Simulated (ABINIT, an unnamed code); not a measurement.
# K2NaAlH6 (Fm-3m): G0W0 on several meshes in ABINIT

Aim: the GW shift of K2NaAlH6 (Fm-3m) against the k mesh.

Method: LDA and many-body steps on it, plane waves, in ABINIT 10.8.3.

### 1. Starting point

It takes space group Fm-3m (No. 225, cubic). Conventional cell: a = 8.028 Å, b = 8.028 Å, c = 8.028 Å, α = 90.00°, β = 90.00°, γ = 90.00°. Nearest to K lie 12 H at 2.85 Å. Nearest to Na lie 6 H at 2.25 Å. Nearest to Al lie 6 H at 1.76 Å. Nearest to H lie 1 Al at 1.76 Å and 1 Na at 2.25 Å and 4 H at 2.49 Å and 4 K at 2.85 Å. Farther neighbours are not listed.

The cell and positions are those that the Materials Project relaxed with its own functionals (PBE, PBE+U or r2SCAN), kept fixed.

### 2. Empty states on the mesh, 2×2×2 mesh, 250 bands

This step: ABINIT 10.8.3; DFT, LDA, plane waves, norm-conserving pseudopotentials.

The sums over transitions need many empty states on a uniform mesh; this step solves for them.

Contents of run.abi:

```
acell 3*1.0 Angstrom
rprim 
  0.000000000000 4.014033150000 4.014033150000
  4.014033150000 0.000000000000 4.014033150000
  4.014033150000 4.014033150000 0.000000000000
ntypat 4
znucl 19 11 13 1
natom 10
typat 1 1 2 3 4 4 4 4 4 4
xred 
  0.250000000000 0.250000000000 0.250000000000
  0.750000000000 0.750000000000 0.750000000000
  0.500000000000 0.500000000000 0.500000000000
  0.000000000000 0.000000000000 0.000000000000
  0.219525020000 0.780474980000 0.219525020000
  0.219525020000 0.780474980000 0.780474980000
  0.780474980000 0.219525020000 0.780474980000
  0.780474980000 0.219525020000 0.219525020000
  0.780474980000 0.780474980000 0.219525020000
  0.219525020000 0.219525020000 0.780474980000
pp_dirpath "pseudos"
pseudos "K.upf, Na.upf, Al.upf, H.upf"
ecut 38
ngkpt 2 2 2
nshiftk 1
shiftk 0 0 0
kptopt 1
chksymbreak 0
iscf -2
irdden 1
istwfk *1
nband 250
nbdbuf 22
tolwfr 1e-09
nstep 60
prtvol 0
indata_prefix "in"
outdata_prefix "out"
tmpdata_prefix "tmp"
```

Launch:

```bash
OMP_NUM_THREADS=1 mpirun -n 4 abinit run.abi > log
```

Numbers of over 12 decimals in the logs are rounded to 6 here.

Output:

```text
.Version 10.8.3 of ABINIT. v10.8.2 released Aug 2026.

 Symmetries : space group Fm -3 m (#225); Bravais cF (face-center cubic)
[... echo of the input left out ...]
== DATASET  1 ==================================================================
-   mpi_nproc: 4, omp_nthreads: 1 (-1 if OMP is not activated)
-    --> not optimal distribution: autoparal keyword recommended in input file <--

--- !DatasetInfo
iteration_state: {dtset: 1, }
dimensions: {natom: 10, nkpt: 3, mband: 250, nsppol: 1, nspinor: 1, nspden: 1, mpw: 9841, }
cutoff_energies: {ecut:  38.0, pawecutdg:  -1.0, }
[...]
2.81201    2.81201    2.82354    2.82354    2.84564    2.84564    2.84564    2.84590
   2.84590    2.85235    2.85235    2.85235    2.88862    2.88870    2.88893    2.88907
   2.88935    2.89324
 prteigrs : prtvol=0 or 1, do not print more k-points.

== END DATASET(S) ==============================================================
================================================================================

 -outvars: echo values of variables after computation  --------
            nband         250
             nkpt           3
          spgroup         225
 [... the other variables as echoed above ...]

 Calculation completed.
```

The job ended after 2 min (4 MPI ranks of Arm Neoverse V2, shared host; peak memory 0.5 GiB; 7.9 min of CPU time).

This step gave:

```yaml
gap: 2.023 eV
k_of_the_valence_top: 0.5, 0.5, 0
k_of_the_conduction_bottom: 0, 0, 0
least_direct_gap: 2.510 eV
k_points_computed: 3
lowest_point_of_the_top_converged_band_above_the_valence_top: 72.1956 eV
```

On this mesh the gap is 2.023 eV.

The density comes from a self-consistent run that is not shown.

### 3. Screening, 2×2×2 mesh, 103 bands, screening to 114.3 eV

The RPA dielectric matrix is built and inverted for each q.

This step: RPA screening on LDA, plane waves, norm-conserving pseudopotentials.

run.abi, as its differences from that of step 2:

```diff
@@ -28,10 +28,11 @@
 chksymbreak 0
-iscf -2
-irdden 1
 istwfk *1
-nband 250
-nbdbuf 22
-tolwfr 1e-09
-nstep 60
-prtvol 0
+occopt 1
+irdwfk 1
+optdriver 3
+nband 103
+ecuteps 4.2
+inclvkb 2
+awtr 1
+symchi 1
 indata_prefix "in"
```

Output:

```text
.Version 10.8.3 of ABINIT. v10.8.2 released Aug 2026.

 Symmetries : space group Fm -3 m (#225); Bravais cF (face-center cubic)
[... echo of the input left out ...]
== DATASET  1 ==================================================================
-   mpi_nproc: 4, omp_nthreads: 1 (-1 if OMP is not activated)

--- !DatasetInfo
iteration_state: {dtset: 1, }
dimensions: {natom: 10, nkpt: 3, mband: 103, nsppol: 1, nspinor: 1, nspden: 1, mpw: 9841, }
cutoff_energies: {ecut:  38.0, pawecutdg:  -1.0, }
electrons: {nelect:   3.60000000E+01, charge:   0.00000000E+00, occopt:   1.00000000E+00, tsmear:   1.00000000E-02, }

 SCREENING: Calculation of the susceptibility and dielectric matrices

 Based on a program developped by R.W. Godby, V. Olevano, G. Onida, and L. Reining.
 Incorporated in ABINIT by V. Olevano, G.-M. Rignanese, and M. Torrent.
.Using double precision arithmetic ; gwpc =  8

[... cell and pseudopotentials left out ...]
--------------------------------------------------------------------------------

 ==== K-mesh for the wavefunctions ====
 Number of points in the irreducible wedge :     3
[... list of points left out ...]
 Together with 48 symmetry operations and time-reversal symmetry
 yields     8 points in the full Brillouin Zone.

 ==== Q-mesh for the screening function ====
 Number of points in the irreducible wedge :     3
[... list of points left out ...]
 Together with 48 symmetry operations and time-reversal symmetry
 yields     8 points in the full Brillouin Zone.

 setmesh: FFT mesh size selected  =    40x   40x   40
          total number of points  =        64000

 vcoul_init : cutoff-mode = AUXILIARY_FUNCTION
 q-points for optical limit:   1
     1)      0.000010    0.000020    0.000030

- screening: taking advantage of time-reversal symmetry
- Maximum band index for partially occupied states nbvw = 18
- Remaining bands to be divided among processors   nbcw = 85
- Number of bands treated by each node ~21

 Number of electrons calculated from density =   36.0000; Expected =   36.0000
 average of density, n =  0.041241
 r_s =    1.7955
 omega_plasma =   19.5894 [eV]

 calculating chi0 at frequencies [eV] :
  1    0.000000E+00    0.000000E+00
  2    0.000000E+00    1.958944E+01

--------------------------------------------------------------------------------
  q-point number  1        q = ( 0.000000, 0.000000, 0.000000) [r.l.u.]
--------------------------------------------------------------------------------
[... chi0 elements left out ...]
 For q-point:  0.000010 0.000020 0.000030
  dielectric constant =   3.7718
  dielectric constant without local fields =   4.3133

  Average fulfillment of the sum rule on Im[epsilon] for q-point    1 :     53.10  [%]
[... wings left out ...]
  q-point number  2        q = ( 0.500000, 0.000000, 0.000000) [r.l.u.]
--------------------------------------------------------------------------------
[... chi0 elements left out ...]
  Average fulfillment of the sum rule on Im[epsilon] for q-point    2 :     58.44  [%]

 [... 1 further q-points ...]
```

It took 14 s on 4 MPI ranks; peak memory 1.4 GiB; 56 s of CPU time.

Numbers from this step:

```yaml
eps_infinity_with_local_fields_on_this_mesh_along_the_program_s_q_direction: 3.772
the_same_without_local_fields: 4.313
plasma_frequency: 19.59 eV
plane_waves_in_the_screening_matrix: 339
```

Local fields lower ε∞ by 13 %. On a Γ-centred mesh this coarse the value itself is usually too large, while a short band sum pulls it down.

### 4. 2×2×2

The self-energy is evaluated for the states that the input lists, and the levels follow from it, in one-shot runs by the linearised quasiparticle equation.

This step: G0W0 on LDA, plane waves, norm-conserving pseudopotentials.

run.abi, as its differences from that of step 3:

```diff
@@ -31,8 +31,17 @@
 irdwfk 1
-optdriver 3
+optdriver 4
 nband 103
+gwcalctyp 0
+ecutsigx 38
+symsigma 1
+nkptgw 2
+kptgw 
+  0.5000000000 0.5000000000 0.0000000000
+  0.0000000000 0.0000000000 0.0000000000
+bdgw 
+  17 21
+  17 22
 ecuteps 4.2
-inclvkb 2
-awtr 1
-symchi 1
+irdscr 1
+ppmodel 1
 indata_prefix "in"
```

Output:

```text
.Version 10.8.3 of ABINIT. v10.8.2 released Aug 2026.

 Symmetries : space group Fm -3 m (#225); Bravais cF (face-center cubic)
[... echo of the input left out ...]
== DATASET  1 ==================================================================
-   mpi_nproc: 4, omp_nthreads: 1 (-1 if OMP is not activated)

--- !DatasetInfo
iteration_state: {dtset: 1, }
dimensions: {natom: 10, nkpt: 3, mband: 103, nsppol: 1, nspinor: 1, nspden: 1, mpw: 9841, }
cutoff_energies: {ecut:  38.0, pawecutdg:  -1.0, }
electrons: {nelect:   3.60000000E+01, charge:   0.00000000E+00, occopt:   1.00000000E+00, tsmear:   1.00000000E-02, }

 SIGMA: Calculation of the GW corrections

 Based on a program developped by R.W. Godby, V. Olevano, G. Onida, and L. Reining.
 Incorporated in ABINIT by V. Olevano, G.-M. Rignanese, and M. Torrent.
.Using double precision arithmetic ; gwpc =  8

[... cell and pseudopotentials left out ...]
--------------------------------------------------------------------------------

 ==== K-mesh for the wavefunctions ====
 Number of points in the irreducible wedge :     3
[... list of points left out ...]
 Together with 48 symmetry operations and time-reversal symmetry
 yields     8 points in the full Brillouin Zone.

 ==== Q-mesh for screening function ====
 Number of points in the irreducible wedge :     3
[... list of points left out ...]
 Together with 48 symmetry operations and time-reversal symmetry
 yields     8 points in the full Brillouin Zone.

 vcoul_init : cutoff-mode = AUXILIARY_FUNCTION
 q-points for optical limit:   1
     1)      0.000010    0.000020    0.000030
 setmesh: FFT mesh size selected  =    60x   60x   60
          total number of points  =       216000

 Number of electrons calculated from density =   36.0000; Expected =   36.0000
 average of density, n =  0.041241
 r_s =    1.7955
 omega_plasma =   19.5894 [eV]

 === KS Band Gaps ===
  >>>> For spin  1
   Minimum direct gap =   2.5103 [eV], located at k-point      :   0.0000  0.0000  0.0000
   Fundamental gap    =   2.0231 [eV], Top of valence bands at :   0.5000  0.5000  0.0000
                                       Bottom of conduction at :   0.0000  0.0000  0.0000
 SIGMA fundamental parameters:
 PLASMON POLE MODEL  1
 number of plane-waves for SigmaX                 9841
 number of plane-waves for SigmaC and W            339
 number of plane-waves for wavefunctions          9841
 number of bands                                   103
 number of independent spin polarizations            1
 number of spinorial components                      1
 number of k-points in IBZ                           3
 number of q-points in IBZ                           3
 number of symmetry operations                      48
 number of k-points in BZ                            8
 number of q-points in BZ                            8
 number of frequencies for dSigma/dE                 9
 frequency step for dSigma/dE [eV]                0.25
 number of omega for Sigma on real axis              0
 max omega for Sigma on real axis  [eV]           0.00
 zcut for avoiding poles [eV]                     0.10

 EPSILON^-1 parameters (SCR file):
 dimension of the eps^-1 matrix on file            339
 dimension of the eps^-1 matrix used               339
 number of plane-waves for wavefunctions          9841
 number of bands                                   103
 number of q-points in IBZ                           3
 number of frequencies                               2
 number of real frequencies                          1
 number of imag frequencies                          1

 matrix elements of self-energy operator (all in [eV])

 Perturbative Calculation

--- !SelfEnergy_ee
iteration_state: {dtset: 1, }
kpoint     : [   0.500,    0.500,    0.000, ]
spin       : 1
KS_gap     :    3.228
QP_gap     :    5.541
Delta_QP_KS:    2.313
data: !SigmaeeData |
     Band     E0 <VxcDFT>   SigX SigC(E0)      Z dSigC/dE  Sig(E)    E-E0       E
       17  -0.040 -10.253 -13.342   1.935   0.801  -0.248 -11.178  -0.925  -0.965
       18   1.874 -11.170 -14.166   1.875   0.800  -0.250 -12.067  -0.897   0.978
       19   5.103  -8.263  -3.503  -3.070   0.838  -0.194  -6.846   1.416   6.519
       20   7.206  -9.407  -4.181  -3.184   0.829  -0.206  -7.714   1.693   8.898
       21   7.206  -9.407  -4.181  -3.184   0.829  -0.206  -7.714   1.693   8.898

--- !SelfEnergy_ee
iteration_state: {dtset: 1, }
kpoint     : [   0.000,    0.000,    0.000, ]
spin       : 1
KS_gap     :    2.510
QP_gap     :    4.627
Delta_QP_KS:    2.117
data: !SigmaeeData |
     Band     E0 <VxcDFT>   SigX SigC(E0)      Z dSigC/dE  Sig(E)    E-E0       E
       17   1.387 -10.771 -13.695   1.853   0.801  -0.248 -11.628  -0.858   0.529
       18   1.387 -10.771 -13.695   1.853   0.801  -0.248 -11.628  -0.858   0.529
       19   3.897  -8.623  -4.189  -2.921   0.832  -0.202  -7.364   1.260   5.157
       20   7.209  -8.631  -3.820  -3.238   0.830  -0.205  -7.325   1.306   8.515
       21   7.209  -8.631  -3.820  -3.238   0.830  -0.205  -7.325   1.306   8.515
       22   7.209  -8.631  -3.820  -3.238   0.830  -0.205  -7.325   1.306   8.515

== END DATASET(S) ==============================================================
================================================================================

 -outvars: echo values of variables after computation  --------
           etotal      0.0000000000E+00
            nband         103
             nkpt           3
          spgroup         225
 [... the other variables as echoed above ...]

 Calculation completed.
```

Run time: 8.7 s. Hardware: 4 MPI ranks; peak memory 1 GiB; 34 s of CPU time.

Numbers from this step:

| Item | Value |
| --- | --- |
| G0W0 gap on the points computed | 4.179 eV |
| starting gap on the mesh | 2.023 eV |
| k of the valence top | 0.5, 0.5, 0 |
| k of the conduction bottom | 0, 0, 0 |
| Z at the valence top | 0.8 |
| Z at the conduction bottom | 0.832 |
| least direct G0W0 gap on the computed points | 4.628 eV |

The gap on the mesh goes from 2.02 eV to 4.18 eV, a correction of +2.16 eV.

### 5. Empty states on the mesh, 4×4×4 mesh, 113 bands

This step: DFT, LDA, plane waves, norm-conserving pseudopotentials.

run.abi, as its differences from that of step 4:

```diff
@@ -23,3 +23,3 @@
 ecut 38
-ngkpt 2 2 2
+ngkpt 4 4 4
 nshiftk 1
@@ -28,20 +28,10 @@
 chksymbreak 0
+iscf -2
+irdden 1
 istwfk *1
-occopt 1
-irdwfk 1
-optdriver 4
-nband 103
-gwcalctyp 0
-ecutsigx 38
-symsigma 1
-nkptgw 2
-kptgw 
-  0.5000000000 0.5000000000 0.0000000000
-  0.0000000000 0.0000000000 0.0000000000
-bdgw 
-  17 21
-  17 22
-ecuteps 4.2
-irdscr 1
-ppmodel 1
+nband 113
+nbdbuf 10
+tolwfr 1e-09
+nstep 60
+prtvol 0
 indata_prefix "in"
```

Output:

```text
.Version 10.8.3 of ABINIT. v10.8.2 released Aug 2026.

 Symmetries : space group Fm -3 m (#225); Bravais cF (face-center cubic)
[... echo of the input left out ...]
== DATASET  1 ==================================================================
-   mpi_nproc: 4, omp_nthreads: 1 (-1 if OMP is not activated)

--- !DatasetInfo
iteration_state: {dtset: 1, }
dimensions: {natom: 10, nkpt: 8, mband: 113, nsppol: 1, nspinor: 1, nspden: 1, mpw: 9841, }
cutoff_energies: {ecut:  38.0, pawecutdg:  -1.0, }
[...]
1.40961    1.41060    1.42486    1.42486    1.42486    1.46587    1.46587    1.50481
   1.50481    1.50481    1.50983    1.50983    1.50983    1.51801    1.51801    1.51801
   1.55924
 prteigrs : prtvol=0 or 1, do not print more k-points.

== END DATASET(S) ==============================================================
================================================================================

 -outvars: echo values of variables after computation  --------
            nband         113
             nkpt           8
          spgroup         225
 [... the other variables as echoed above ...]

 Calculation completed.
```

It took 64 s on 4 MPI ranks; peak memory 0.55 GiB.

Numbers from this step:

```yaml
gap: 2.023 eV
k_of_the_valence_top: 0.5, 0.5, 0
k_of_the_conduction_bottom: 0, 0, 0
least_direct_gap: 2.510 eV
k_points_computed: 8
lowest_point_of_the_top_converged_band_above_the_valence_top: 37.24 eV
```

On this mesh the gap is 2.023 eV.

### 6. Screening, 4×4×4 mesh, 103 bands, screening to 114.3 eV

This step: RPA screening on LDA, plane waves, norm-conserving pseudopotentials.

run.abi, as its differences from that of step 5:

```diff
@@ -28,10 +28,11 @@
 chksymbreak 0
-iscf -2
-irdden 1
 istwfk *1
-nband 113
-nbdbuf 10
-tolwfr 1e-09
-nstep 60
-prtvol 0
+occopt 1
+irdwfk 1
+optdriver 3
+nband 103
+ecuteps 4.2
+inclvkb 2
+awtr 1
+symchi 1
 indata_prefix "in"
```

Output:

```text
.Version 10.8.3 of ABINIT. v10.8.2 released Aug 2026.

 Symmetries : space group Fm -3 m (#225); Bravais cF (face-center cubic)
[... echo of the input left out ...]
== DATASET  1 ==================================================================
-   mpi_nproc: 4, omp_nthreads: 1 (-1 if OMP is not activated)

--- !DatasetInfo
iteration_state: {dtset: 1, }
dimensions: {natom: 10, nkpt: 8, mband: 103, nsppol: 1, nspinor: 1, nspden: 1, mpw: 9841, }
cutoff_energies: {ecut:  38.0, pawecutdg:  -1.0, }
electrons: {nelect:   3.60000000E+01, charge:   0.00000000E+00, occopt:   1.00000000E+00, tsmear:   1.00000000E-02, }

 SCREENING: Calculation of the susceptibility and dielectric matrices

 Based on a program developped by R.W. Godby, V. Olevano, G. Onida, and L. Reining.
 Incorporated in ABINIT by V. Olevano, G.-M. Rignanese, and M. Torrent.
.Using double precision arithmetic ; gwpc =  8

[... cell and pseudopotentials left out ...]
--------------------------------------------------------------------------------

 ==== K-mesh for the wavefunctions ====
 Number of points in the irreducible wedge :     8
[... list of points left out ...]
 Together with 48 symmetry operations and time-reversal symmetry
 yields    64 points in the full Brillouin Zone.

 ==== Q-mesh for the screening function ====
 Number of points in the irreducible wedge :     8
[... list of points left out ...]
 Together with 48 symmetry operations and time-reversal symmetry
 yields    64 points in the full Brillouin Zone.

 setmesh: FFT mesh size selected  =    40x   40x   40
          total number of points  =        64000

 vcoul_init : cutoff-mode = AUXILIARY_FUNCTION
 q-points for optical limit:   1
     1)      0.000010    0.000020    0.000030

- screening: taking advantage of time-reversal symmetry
- Maximum band index for partially occupied states nbvw = 18
- Remaining bands to be divided among processors   nbcw = 85
- Number of bands treated by each node ~21

 Number of electrons calculated from density =   36.0000; Expected =   36.0000
 average of density, n =  0.041241
 r_s =    1.7955
 omega_plasma =   19.5894 [eV]

 calculating chi0 at frequencies [eV] :
  1    0.000000E+00    0.000000E+00
  2    0.000000E+00    1.958944E+01

--------------------------------------------------------------------------------
  q-point number  1        q = ( 0.000000, 0.000000, 0.000000) [r.l.u.]
--------------------------------------------------------------------------------
[... chi0 elements left out ...]
 For q-point:  0.000010 0.000020 0.000030
  dielectric constant =   3.2171
  dielectric constant without local fields =   3.6850

  Average fulfillment of the sum rule on Im[epsilon] for q-point    1 :     53.36  [%]
[... wings left out ...]
  q-point number  2        q = ( 0.250000, 0.000000, 0.000000) [r.l.u.]
--------------------------------------------------------------------------------
[... chi0 elements left out ...]
  Average fulfillment of the sum rule on Im[epsilon] for q-point    2 :     62.63  [%]

 [... 6 further q-points ...]
```

Run time: 86 s. Hardware: 4 MPI ranks; peak memory 2.3 GiB.

Numbers from this step:

```
ε∞ with local fields, on this mesh, along the program's q direction : 3.217
the same without local fields                                       : 3.685
plasma frequency                                                    : 19.59 eV
plane waves in the screening matrix                                 : 339
```

[end of part 1 of 2]

[Paths, hosts, dates, memory and timing lines, banners, echoed tables and standing remarks are left out of the program output.]

[Logs are printed without paths, hosts, clocks, repeated set-up lines and the standing remarks that a program may print on its own settings, such as how far it seeks lower states.]

[Runs of the session that timed out or met a known fault of the program may be left out.]

[Hosts, paths, dates, database ids (printed as entryN), source tags and the programs' standing remarks are cut or masked in the printed files.]

[G0W0 gaps are taken among the corrected bands and points alone; a level outside them can change the order at an edge.]

[Where the unnamed code stands beside ABINIT at settings called matched, ABINIT's density can come from a denser mesh and the files from another edition; pairs whose starting gaps differed by over 0.03 eV were left out, so agreement reads better than it is.]
